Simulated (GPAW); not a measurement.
# Cost against accuracy in the optics of HfMoC2

Aim: to see which settings the spectrum of HfMoC2 depends on, and what each costs.

Main program and level: GPAW 26.7.0; DFT, revPBE, plane-wave PAW (GPAW data sets), scalar-relativistic, RPA, optical limit.

Report form: the programs' logs are mostly left out.

### 1. Starting point

Symmetry: P4/mmm, No. 123, tetragonal system. Conventional cell: a = 3.191 Å, b = 3.191 Å, c = 4.485 Å, α = 90.00°, β = 90.00°, γ = 90.00°. Hf has 6 C at 2.24 to 2.26 Å nearest. Nearest to Mo lie 6 C at 2.24 to 2.26 Å. C has 2 Mo at 2.24 Å and 4 Hf at 2.26 Å nearest. C has 2 Hf at 2.24 Å and 4 Mo at 2.26 Å nearest. Farther neighbours are not listed.

### 2. Ground state

First the ground state: is it a metal or has it a gap?

This step: DFT, revPBE, plane-wave PAW (GPAW data sets), scalar-relativistic, ground state (GPAW 26.7.0).

gs.py

```python
from ase import Atoms
from ase.dft.bandgap import bandgap
from gpaw import GPAW, PW, FermiDirac

atoms = Atoms(['Hf', 'Mo', 'C', 'C'],
              cell=[[3.19142300, 0.00000000, 0.00000000],
                    [0.00000000, 3.19142300, 0.00000000],
                    [0.00000000, 0.00000000, 4.48516400]],
              scaled_positions=[[0.00000000, 0.00000000, 0.00000000],
                                [0.50000000, 0.50000000, 0.50000000],
                                [0.50000000, 0.50000000, 0.00000000],
                                [0.00000000, 0.00000000, 0.50000000]],
              pbc=[True, True, True])
atoms.calc = GPAW(mode=PW(450), xc='revPBE', kpts={'size': (7, 7, 5), 'gamma': True},
                  occupations=FermiDirac(0.05), maxiter=150, txt='gs.txt')
print('energy (eV)', atoms.get_potential_energy())
print('Fermi level (eV)', atoms.calc.get_fermi_level())
print('valence electrons', atoms.calc.get_number_of_electrons())
print('gap (eV)', bandgap(atoms.calc, output=None)[0])
print('direct gap (eV)', bandgap(atoms.calc, direct=True, output=None)[0])
atoms.calc.write('gs.gpw')
```

On the command line:

```console
$ OMP_NUM_THREADS=1 python gs.py
```

It took 13 s on 1 thread of Arm Neoverse V2, shared host; peak memory 0.16 GiB.

This step gave:

```
energy       : -36.92 eV
Fermi energy : 12.79 eV
electrons    : 34
```

There are states at the Fermi level within the smearing, so the occupations stay smeared and the carriers get a Drude term.

### 3. Bands for the response

At the fixed density, many empty bands are solved on the mesh of the response, since the spectrum sums over them.

This step: DFT, revPBE, plane-wave PAW (GPAW data sets), scalar-relativistic, bands at fixed density (GPAW 26.7.0).

nscf.py

```python
from ase.dft.bandgap import bandgap
from gpaw import GPAW, FermiDirac

calc = GPAW('gs.gpw').fixed_density(kpts={'size': (10, 10, 8), 'gamma': True}, nbands=39, convergence={'bands': 33},
                                    occupations=FermiDirac(0.05), txt='nscf.txt')
print('gap (eV)', bandgap(calc, output=None)[0])
print('direct gap (eV)', bandgap(calc, direct=True, output=None)[0])
calc.write('full.gpw', mode='all')
```

On the command line:

```console
$ OMP_NUM_THREADS=1 python nscf.py
```

The job ended after 58 s (1 thread; peak memory 0.25 GiB).

### 4. Dielectric function, RPA

Transitions between filled and empty bands, summed over the zone, give the optical response, so mesh, band count and broadening shape it.

The induced potential is part of this response.

This step: DFT, revPBE, plane-wave PAW (GPAW data sets), scalar-relativistic, RPA, optical limit (GPAW 26.7.0).

df.py

```python
from gpaw.response.df import DielectricFunction

df = DielectricFunction('full.gpw', frequencies={'type': 'nonlinear', 'domega0': 0.03, 'omega2': 8},
                        ecut=30,
                        eta=0.1,
                        nbands=33,
                        rate=0.2,
                        txt='df.txt')
for direction in ['x', 'z']:
    df.get_dielectric_function(xc='RPA', direction=direction, filename=f'df_{direction}.csv')
```

On the command line:

```console
$ OMP_NUM_THREADS=1 python df.py
```

The job ended after 12 s (1 thread; peak memory 0.29 GiB).

The Im ε has structure finer than the step of the table below, so its rows give means over 1 eV, whole bins alone (the curve runs from 0.619 to 21.9 eV). Peaks (eV: height): E ∥ x 1.7: 22.5, 4.4: 13.0; E ∥ z 1.7: 11.9, 2.8: 17.7, 3.6: 15.3, 4.3: 14.5, 5.0: 12.5, 8.1: 9.44, 11.3: 6.20.

Sum at mesh points, not converged in k. The Im ε by photon energy; means over each step:

```tsv
photon energy (eV)	E ∥ x	E ∥ z
2	16.8	10.5
3	9.31	13.6
4	10.8	12.9
5	10.3	10.2
6	8.58	6.20
7	6.68	5.72
8	6.62	7.28
9	4.70	4.25
10	3.83	2.88
11	3.75	4.06
12	3.69	4.52
13	2.70	2.62
14	1.93	1.82
15	1.62	1.45
16	1.19	1.21
17	1.23	1.23
18	1.35	1.22
19	1.17	1.20
20	0.820	0.732
21	0.412	0.443
```

### 5. Broadening, 0.02 eV

The broadening is typed; it stands in for lifetimes and for the finite mesh, and it sets peak heights.

df.py

```python
from gpaw.response.df import DielectricFunction

df = DielectricFunction('full.gpw', frequencies={'type': 'nonlinear', 'domega0': 0.03, 'omega2': 8},
                        ecut=30,
                        eta=0.02,
                        nbands=33,
                        rate=0.2,
                        txt='df.txt')
for direction in ['x']:
    df.get_dielectric_function(xc='RPA', direction=direction, filename=f'df_{direction}.csv')
```

On the command line:

```console
$ OMP_NUM_THREADS=1 python df.py
```

Wall time 12 s (1 thread); peak memory 0.29 GiB.

The Im ε has structure finer than the step of the table below, so its rows give means over 1 eV, whole bins alone (the curve runs from 0.619 to 21.9 eV). Peaks (eV: height): base run 1.7: 22.5, 4.4: 13.0; broadening, 0.02 eV 0.9: 63.9, 1.2: 35.6, 1.7: 36.0, 2.6: 20.3, 4.3: 17.4.

The runs together. Im ε against photon energy; means over each step:

```tsv
photon energy (eV)	base run	broadening, 0.02 eV
2	16.8	17.5
3	9.31	9.07
4	10.8	11.3
5	10.3	10.4
6	8.58	8.74
7	6.68	6.59
8	6.62	6.80
9	4.70	4.58
10	3.83	3.81
11	3.75	3.72
12	3.69	3.79
13	2.70	2.70
14	1.93	1.90
15	1.62	1.62
16	1.19	1.16
17	1.23	1.21
18	1.35	1.36
19	1.17	1.18
20	0.820	0.819
21	0.412	0.388
```

### 6. Another setting tried

In this try the input is made faulty on purpose, to show what that does.

df.py, as its differences from that of step 5:

```diff
@@ -4,3 +4,3 @@
                         ecut=30,
-                        eta=0.02,
+                        eta=2.0,
                         nbands=33,
```

On the command line:

```console
$ OMP_NUM_THREADS=1 python df.py
```

Run time: 12 s. Hardware: 1 thread; peak memory 0.29 GiB.

The run finished. A setting was moved off its sound value on purpose, so it serves as a test and not as the result.

The fault put into the input: a broadening of electronvolts.

The cure is to go back to the base run's input.

The runs together. Table of Im ε by photon energy; read off at these points:

```tsv
photon energy (eV)	sound run	this run
1.00	35.8	16.3
1.50	19.1	9.28
1.70	22.5	8.48
2.00	15.4	7.86
2.50	13.4	7.42
3.00	8.22	7.21
3.50	9.22	7.08
4.00	10.1	7.00
4.38	13.0	6.93
4.50	11.3	6.91
5.00	9.71	6.76
5.50	11.7	6.54
6.00	8.20	6.27
6.50	6.25	5.97
7.00	7.87	5.66
7.50	6.30	5.36
8.00	6.16	5.05
8.50	5.84	4.74
9.00	4.48	4.43
9.50	4.17	4.13
10.00	3.49	3.87
10.50	3.43	3.64
11.00	4.24	3.43
11.50	4.12	3.23
12.00	3.52	3.02
12.50	3.09	2.81
13.00	2.83	2.59
13.50	2.03	2.38
14.00	1.92	2.19
14.50	1.76	2.01
15.00	1.66	1.85
15.50	1.40	1.71
16.00	1.11	1.58
16.50	1.10	1.48
17.00	1.26	1.40
17.50	1.37	1.32
18.00	1.31	1.25
18.50	1.27	1.16
19.00	1.17	1.08
19.50	1.04	0.983
20.00	0.865	0.885
20.50	0.561	0.788
21.00	0.405	0.696
21.50	0.279	0.612
```

### 7. Local-field cutoff, 15 eV

Local fields come from the short-wavelength part of the response; the cutoff sets how many plane waves describe it.

df.py

```python
from gpaw.response.df import DielectricFunction

df = DielectricFunction('full.gpw', frequencies={'type': 'nonlinear', 'domega0': 0.03, 'omega2': 8},
                        ecut=15,
                        eta=0.1,
                        nbands=33,
                        rate=0.2,
                        txt='df.txt')
for direction in ['z']:
    df.get_dielectric_function(xc='RPA', direction=direction, filename=f'df_{direction}.csv')
```

On the command line:

```console
$ OMP_NUM_THREADS=1 python df.py
```

Run time: 12 s. Hardware: 1 thread; peak memory 0.28 GiB.

The local-field cutoff is low, so local fields may not be converged.

The Im ε has structure finer than the step of the table below, so its rows give means over 0.5 eV, whole bins alone (the curve runs from 0.619 to 21.9 eV). Peaks (eV: height): base run 1.73: 11.9, 2.82: 17.7, 3.59: 15.3, 4.33: 14.5, 5.03: 12.5, 8.09: 9.44, 11.33: 6.20; local-field cutoff, 15 eV 1.73: 11.8, 2.82: 17.7, 3.59: 15.3, 4.33: 14.5, 5.03: 12.5, 8.09: 9.24, 11.33: 6.23.

The runs together. Im ε against photon energy; means over each step:

```tsv
photon energy (eV)	base run	local-field cutoff, 15 eV
1.0	16.5	16.5
1.5	9.65	9.65
2.0	10.6	10.6
2.5	11.7	11.7
3.0	14.1	14.1
3.5	13.8	13.8
4.0	11.8	11.7
4.5	11.9	11.9
5.0	10.9	11.0
5.5	7.55	7.56
6.0	5.93	5.94
6.5	6.45	6.39
7.0	5.93	5.84
7.5	5.10	5.02
8.0	7.94	7.76
8.5	6.58	6.51
9.0	4.07	4.04
9.5	3.12	3.13
10.0	2.79	2.77
10.5	2.82	2.79
11.0	3.82	3.79
11.5	5.62	5.77
12.0	4.69	4.89
12.5	3.37	3.62
13.0	2.61	2.77
13.5	1.98	2.07
14.0	1.85	1.94
14.5	1.65	1.76
15.0	1.32	1.46
15.5	1.47	1.57
16.0	1.17	1.22
16.5	1.15	1.17
17.0	1.26	1.31
17.5	1.26	1.21
18.0	1.19	1.10
18.5	1.28	1.05
19.0	1.21	0.832
19.5	1.02	0.649
20.0	0.692	0.470
20.5	0.558	0.389
21.0	0.449	0.359
21.5	0.326	0.351
```

### 8. Fewer bands

Against step 4, at the same geometry, the band count changes.

How many empty bands does the window need?

df.py

```python
from gpaw.response.df import DielectricFunction

df = DielectricFunction('full.gpw', frequencies={'type': 'nonlinear', 'domega0': 0.03, 'omega2': 8},
                        ecut=30,
                        eta=0.1,
                        nbands=22,
                        rate=0.2,
                        txt='df.txt')
for direction in ['x']:
    df.get_dielectric_function(xc='RPA', direction=direction, filename=f'df_{direction}.csv')
```

On the command line:

```console
$ OMP_NUM_THREADS=1 python df.py
```

Elapsed: 7.9 s, on 1 thread; peak memory 0.29 GiB.

The runs together. Im ε against photon energy; read off at these points:

```tsv
photon energy (eV)	base run	fewer bands
1.00	35.8	35.8
1.50	19.1	19.1
1.70	22.5	22.5
2.00	15.4	15.3
2.50	13.4	13.3
3.00	8.22	8.20
3.50	9.22	9.19
4.00	10.1	10.1
4.38	13.0	12.8
4.50	11.3	11.0
5.00	9.71	9.12
5.50	11.7	9.80
6.00	8.20	6.50
6.50	6.25	4.89
7.00	7.87	6.22
7.50	6.30	4.35
8.00	6.16	-
8.50	5.84	-
9.00	4.48	-
9.50	4.17	-
10.00	3.49	-
10.50	3.43	-
11.00	4.24	-
11.50	4.12	-
12.00	3.52	-
12.50	3.09	-
13.00	2.83	-
13.50	2.03	-
14.00	1.92	-
14.50	1.76	-
15.00	1.66	-
15.50	1.40	-
16.00	1.11	-
16.50	1.10	-
17.00	1.26	-
17.50	1.37	-
18.00	1.31	-
18.50	1.27	-
19.00	1.17	-
19.50	1.04	-
20.00	0.865	-
20.50	0.561	-
21.00	0.405	-
21.50	0.279	-
```

### 9. Summary of results

In words: The carriers' damping of 0.2 eV is typed, not computed; it shapes the response at the lowest energies. Spin-orbit coupling is left out although heavy atoms are present. The curves end at 22 eV, about where the summed bands run out. In this version of GPAW the matrix elements of the optical limit are incomplete, which can lower ε − 1 by up to a tenth where first-row anions or d states rule, and shift it by more in d metals. GPAW's carrier term has the form −ωp²/(ω + i·rate)², which damps like twice the rate and fails at low energy, so the curves leave the lowest energies out. In the base run the sum runs over mesh points 0.20 Å⁻¹ apart with no interpolation, so peaks are partly noise of the mesh, and the Drude plasma energy, a sum over the Fermi surface, isn't converged.

[Machine, clock and banner lines and Python warnings are left out of the logs.]

[Logs are printed without paths, hosts, clocks, repeated set-up lines and the standing remarks that a program may print on its own settings, such as how far it seeks lower states.]

[Hosts, paths, dates, database ids (printed as entryN), source tags and the programs' standing remarks are cut or masked in the printed files.]
